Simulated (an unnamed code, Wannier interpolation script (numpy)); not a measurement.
# LiAu: Hall response under strain, part 2 of 2

How sensitive is the Hall response of LiAu to the lattice?

unnamed code; PBEsol, plane waves, spinors with spin–orbit coupling; Wannier interpolation.

So far. Step 5 (The state with spin–orbit coupling, the unnamed code): The run, held to time reversal, converged; its Fermi energy lies at 13.63 eV on this program's zero. Step 6 (The Wannier set): The run wrote the overlaps, projections and energies for the next step.

**8. Self-consistent run, the unnamed code**

Level of this step: PBEsol plane-wave DFT on spinors with spin-orbit coupling, PAW potentials (unnamed code).

The cell is changed (axial strain -0.040, counted from the unstrained cell), and the chain is run anew.

The cell differs from the one that the last finished run ended in (a 3.053 → 3.148 Å, b 3.053 → 3.148 Å, c 3.053 → 2.961 Å).

Contents of input.yaml:

```yaml
crystal:
  lattice:
    - [3.14754149, 0.0, 0.0]
    - [0.0, 3.14754149, 0.0]
    - [0.0, 0.0, 2.96059031]
  atoms:
    - { symbol: Li, position: [0.0, 0.0, 0.0] }
    - { symbol: Au, position: [0.5, 0.5, 0.5] }
kpoints:
  mp_grid: { grid: [7, 7, 7] }
  band_path:
    path:
      - [0.0, 0.0, 0.0]
      - [0.0, 0.5, 0.0]
      - [0.5, 0.5, 0.0]
      - [0.0, 0.0, 0.0]
      - [0.0, 0.0, 0.5]
      - [0.0, 0.5, 0.5]
    npoints: 15
scf:
  occupations: { method: fermi_dirac, width: 0.05 }
  n_extra_bands: 16
  max_iter: 120
hamiltonian:
  xc: pbesol
magnetization:
  noncollinear: true
  spin_orbit: true
output:
  write_bands: true
  eigenvalues: true
checkpoint:
  write: ck
```

On the command line:

```sh
dft run input.yaml --threads 4 --pin off --max-ram 9216MiB --backend cpu --events-out ev --progress --plain --runs-dir out
```

Numbers of over 12 decimals in the logs are rounded to 6 here.

The program printed:

```text
[...]
Crystal: 2 atoms, lattice volume = 29.331 Å³
Basis set: ecut = 420 eV, 577 PW (Γ)
Bands: 38, of which v1, the nominal top of the filled ones, is band 22 counted from 1 (21 counted from 0)
Symmetry: 16 space group operations + 16 with time reversal
[...]
k-points: 40 of 343
Projection manifold: j_resolved (fully-relativistic pseudo-atomic orbitals)
[...]
k-point 0: bands = [... 18 lower, 9.6950, 9.6950, 10.4641, 10.4641, 18.7553, 18.7553, 19.6341, 19.6341, ... 12 higher]
  k-point 1: bands = [... 18 lower, 9.5318, 9.5318, 10.2698, 10.2698, 18.9582, 18.9582, 19.8544, 19.8544, ... 12 higher]
  k-point 2: bands = [... 18 lower, 9.3040, 9.3040, 10.0539, 10.0539, 16.2966, 16.2966, 21.1780, 21.1780, ... 12 higher]
  k-point 39: bands = [... 18 lower, 10.5552, 10.5552, 14.5535, 14.5535, 16.7929, 16.7929, 17.7280, 17.7280, ... 12 higher]
[key lines of the parts left out:]
SCF converged after 8 iterations
Magnetization: |M| = 0.0000 μB,  M = (+0.0000, +0.0000, +0.0000) μB
Free energy (F): -13247.833285 eV
Fermi energy:    13.031447 eV
```

Elapsed: 3.6 s, on 4 threads of Intel Xeon Platinum 8488C (Sapphire Rapids), shared host; peak memory 0.49 GiB; 12 s of CPU time.

This step gave:

```
Fermi energy : 13.03 eV
```

The run, held to time reversal, converged; its Fermi energy lies at 13.03 eV on this program's zero.

**9. Wannier functions**

The Wannier step is made anew for this run.

Trial orbitals: Li 2s, Li 2p, Au 6s, Au 6p and Au 5d (26 spinor functions). The windows are counted from the Fermi energy of the run before: outer to 41.5 eV above it, frozen to 3.0 eV.

input.yaml, the sections that differ from step 8:

```yaml
kpoints:
  mp_grid: { grid: [7, 7, 7] }
checkpoint:
  read: ck
output:
  wannier:
    kmesh: [4, 4, 5]
    projections:
      - { species: Li, l: s, shell: 2 }
      - { species: Li, l: p, shell: 2 }
      - { species: Au, l: s, shell: 6 }
      - { species: Au, l: p, shell: 6 }
      - { species: Au, l: d, shell: 5 }
    seedname: w
    disentanglement: { window: [5.07, 54.56], frozen_window: [5.07, 16.03] }
# crystal, scf, hamiltonian, magnetization: as in step 8
```

The program printed:

```text
[...]
Crystal: 2 atoms, lattice volume = 29.331 Å³
Basis set: ecut = 420 eV, 577 PW (Γ)
Bands: 38, of which v1, the nominal top of the filled ones, is band 22 counted from 1 (21 counted from 0)
Symmetry: 16 space group operations + 16 with time reversal
[...]
k-points: 40 of 343
Projection manifold: j_resolved (fully-relativistic pseudo-atomic orbitals)
[...]
k-point 0: bands = [... 18 lower, 9.6949, 9.6949, 10.4641, 10.4641, 18.7553, 18.7553, 19.6341, 19.6341, ... 12 higher]
  k-point 1: bands = [... 18 lower, 9.5317, 9.5317, 10.2697, 10.2697, 18.9582, 18.9582, 19.8544, 19.8544, ... 12 higher]
  k-point 2: bands = [... 18 lower, 9.3039, 9.3039, 10.0538, 10.0538, 16.2966, 16.2966, 21.1780, 21.1780, ... 12 higher]
  k-point 39: bands = [... 18 lower, 10.5552, 10.5552, 14.5535, 14.5535, 16.7929, 16.7929, 17.7280, 17.7280, ... 12 higher]
[key lines of the parts left out:]
SCF converged after 2 iterations
Magnetization: |M| = 0.0000 μB,  M = (+0.0000, +0.0000, +0.0000) μB
Free energy (F): -13247.833285 eV
Fermi energy:    13.031436 eV
```

Run time: 9.1 s. Hardware: 4 threads; peak memory 0.6 GiB; 27 s of CPU time.

The run warns that some states missed the solver's threshold; the test on the path below shows whether that reached the model.

The run wrote the overlaps, projections and energies for the next step.

**10. Interpolation on dense meshes**

The script again builds its own model from the overlaps and sums it.

Contents of berry.in:

```
seed = w
model = projections
fermi_energy = 13.03145
temperature = 300
threads = 4
electrons = 12
meshes = 24 24 30  52 52 65  76 76 95
reduce_mesh = true
outer_window = 5.07 53.92
frozen_window = 5.07 16.03
subspace_iterations = 15
spread_steps = 150
start = atomic
l_leaves_out = 2 4  # p shells of the metals
broadening = 0.2
bands_file = bands.tsv
path = 0 0 0  0 0.5 0  0.5 0.5 0  0 0 0  0 0 0.5  0 0.5 0.5
check_window = 1.5
```

On the command line:

```sh
python berry.py berry.in
```

The program printed:

```text
Wannier interpolation of Berry-phase quantities

 bands 72, functions 26, k-points 80 (4 4 5), neighbours 6
 states in the outer window: 54 to 60; frozen: 12 to 16
 subspace: Omega_I = 18.8870 A^2 after 15 iterations; least singular value of the projections 4.60e-02; spread descent 41 steps; share on the trial orbitals 0.9816
 total spread 30.9749 A^2
   n      centre (A)                     spread (A^2)
   1    0.0000    0.0000    0.0000     1.4020
   2    0.0000    0.0000    0.0000     1.4020
   3    0.0000    0.0000    0.0000     1.1543
   4    0.0000    0.0000    0.0000     1.1543
   5    0.0000    0.0000    0.0000     1.1307
   6    0.0000    0.0000    0.0000     1.1307
[...]
sums are averaged over 32 operations of the point group (16 with time reversal)
 Fermi level of the model for 12 electrons at 300 K: 12.7905 eV (-241 meV from the typed one)

 bands on the path within 1.5 eV of the Fermi level: miss against the run's own, r.m.s. 51.2 meV, largest 121 meV (306 levels)
 model ready after 9 s

 anomalous Hall conductivity at the Fermi level (S/cm)
   mesh            T = 0: yz          zx          xy    |  T: yz          zx          xy       seconds   points summed
   24   24   30          0.0         0.0         0.0  |         0.0         0.0         0.0       6.6     17280
   52   52   65          0.0         0.0         0.0  |         0.0         0.0         0.0       6.5     15680
   76   76   95          0.0         0.0         0.0  |         0.0         0.0         0.0      18.7     44000
 mesh 24 24 30: spin Hall z:xy x:yz y:zx     449.7     559.1     567.8; orbital    -758.3   -1185.3    -520.6; Nernst   0.000   0.000   0.000
 mesh 52 52 65: spin Hall z:xy x:yz y:zx     449.9     552.6     561.0; orbital    -761.1   -1127.8    -522.4; Nernst   0.000   0.000   0.000
 mesh 76 76 95: spin Hall z:xy x:yz y:zx     450.2     553.1     561.5; orbital    -760.7   -1134.1    -522.2; Nernst   0.000   0.000   0.000
 largest part removed by the averaging on the shifted mesh 24 24 30 (noise of model and mesh): ahc 0, shc 6, ohc 6

 at the Fermi level, T = 300 K: states below 12.000, density of states 0.458 /eV a cell
[...]
plasma energies xx yy zz (eV):    7.047    7.047    7.763
[...]
spin Hall conductivity ((hbar/e) S/cm); rows current, columns field
   x         0.0        0.0        0.0
             0.0        0.0      553.1
             0.0     -561.5        0.0
   y         0.0        0.0     -553.1
             0.0        0.0        0.0
           561.5        0.0        0.0
   z         0.0      450.2        0.0
          -450.2        0.0        0.0
             0.0        0.0        0.0
 orbital (atom-centred) Hall conductivity ((hbar/e) S/cm); rows current, columns field
   x         0.0        0.0        0.0
             0.0        0.0    -1134.1
             0.0      522.2        0.0
   y         0.0        0.0     1134.1
             0.0        0.0        0.0
          -522.2        0.0        0.0
   z         0.0     -760.7        0.0
           760.7        0.0        0.0
             0.0        0.0        0.0
[...]
done after 41 s
```

Wall time 41 s (4 threads); peak memory 0.24 GiB.

The model misses the run's bands near the Fermi energy by more than 50 meV r.m.s. or 400 meV, so its sums are not taken as properties.

Numbers from this step:

```yaml
least_singular_value_of_the_projections: 0.04599
miss_along_the_path_near_the_fermi_energy_r_m_s: 0.05120 eV
miss_along_the_path_near_the_fermi_energy_largest: 0.1211 eV
```

**11. Results**

- comparison: none obtained

Fewer than two runs gave values that stand (unstrained: the model missed its limits, volume strain -0.030: the model missed its limits and axial strain -0.040: the model missed its limits), so the series gives no comparison.

[Logs and program files are shortened in this print: banners, set-up blocks, solver, clock and traceback lines can be left out without a mark of their own.]

[Logs are printed without paths, hosts, clocks, repeated set-up lines and the standing remarks that a program may print on its own settings, such as how far it seeks lower states.]

[Hosts, paths, dates, database ids (printed as entryN), source tags and the programs' standing remarks are cut or masked in the printed files.]

[Where a cell is said to come from a database of computed structures, the database is the Materials Project.]

[Lattice constants of own cells that a recipe calls measured were typed without a cited source.]
